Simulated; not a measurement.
# Calculated records

```xyz
4
Lattice="3.276 0.000 0.000 -1.638 2.837 0.000 0.000 0.000 4.101" Properties=species:S:1:pos:R:3 pbc="T T T" subject="Lattice dynamics of AlN (P6_3/mmc)" method="DFT LDA, scalar-relativistic, plane waves, PAW; PAW set soft_1" program="unnamed code" settings_of_one_run="cutoff 420 eV, 9×9×8 k-mesh, 3×3×4 q-mesh, fixed occupations, PAW set soft 1" cost="5 runs, 2.9 min in all on 4 threads of Arm Neoverse V1, shared host (the runs of this entry)" notes="The program’s warnings: phonon interpolation lacks quadrupole term. The program warns that the interpolation holds no quadrupole term, so branches close to Γ can be off in this crystal. The PAW files were made for PBE and serve the other functionals too. With the macroscopic field of the longitudinal modes the top of the zone-centre spectrum lies at 935 cm⁻¹, against 702 cm⁻¹ without it. These are harmonic frequencies at zero temperature: anharmonic shifts, linewidths and thermal expansion are left out." space_group_after_relaxation_within_0p01_a="P6_3/mmc" volume_per_atom="9.53 Å³" gap_on_the_k_mesh="3.62 eV" highest_optical_mode_at_the_zone_centre_no_lo_to_term="702 cm⁻¹" top_of_the_zone_centre_spectrum_with_the_field="935 cm⁻¹" lowest_optical_zone_centre_mode="286 cm⁻¹" mean_high_frequency_dielectric_constant="4.57" mean_static_dielectric_constant="18.2" largest_born_charge_third_of_the_trace="2.72 e" lowest_mode_on_the_q_mesh_acoustic_modes_at_gamma_apart="150 cm⁻¹" highest_frequency_on_the_path_or_at_a_solved_wavevector="935 cm⁻¹" zero_point_energy_per_atom="94.4 meV" heat_capacity_at_300_k="15.6 J/(mol atoms K)" vibrational_entropy_at_300_k="10.6 J/(mol atoms K)" debye_temperature_second_moment="1008 K" imaginary_modes_on_the_3x3x4_q_mesh="none"
Al    0.000    1.891    3.075
Al    1.638    0.946    1.025
N     0.000    1.891    1.025
N     1.638    0.946    3.075
```

[Logs are printed without paths, hosts, clocks, repeated set-up lines and the standing remarks that a program may print on its own settings, such as how far it seeks lower states.]

[Hosts, paths, dates, database ids (printed as entryN), source tags and the programs' standing remarks are cut or masked in the printed files.]
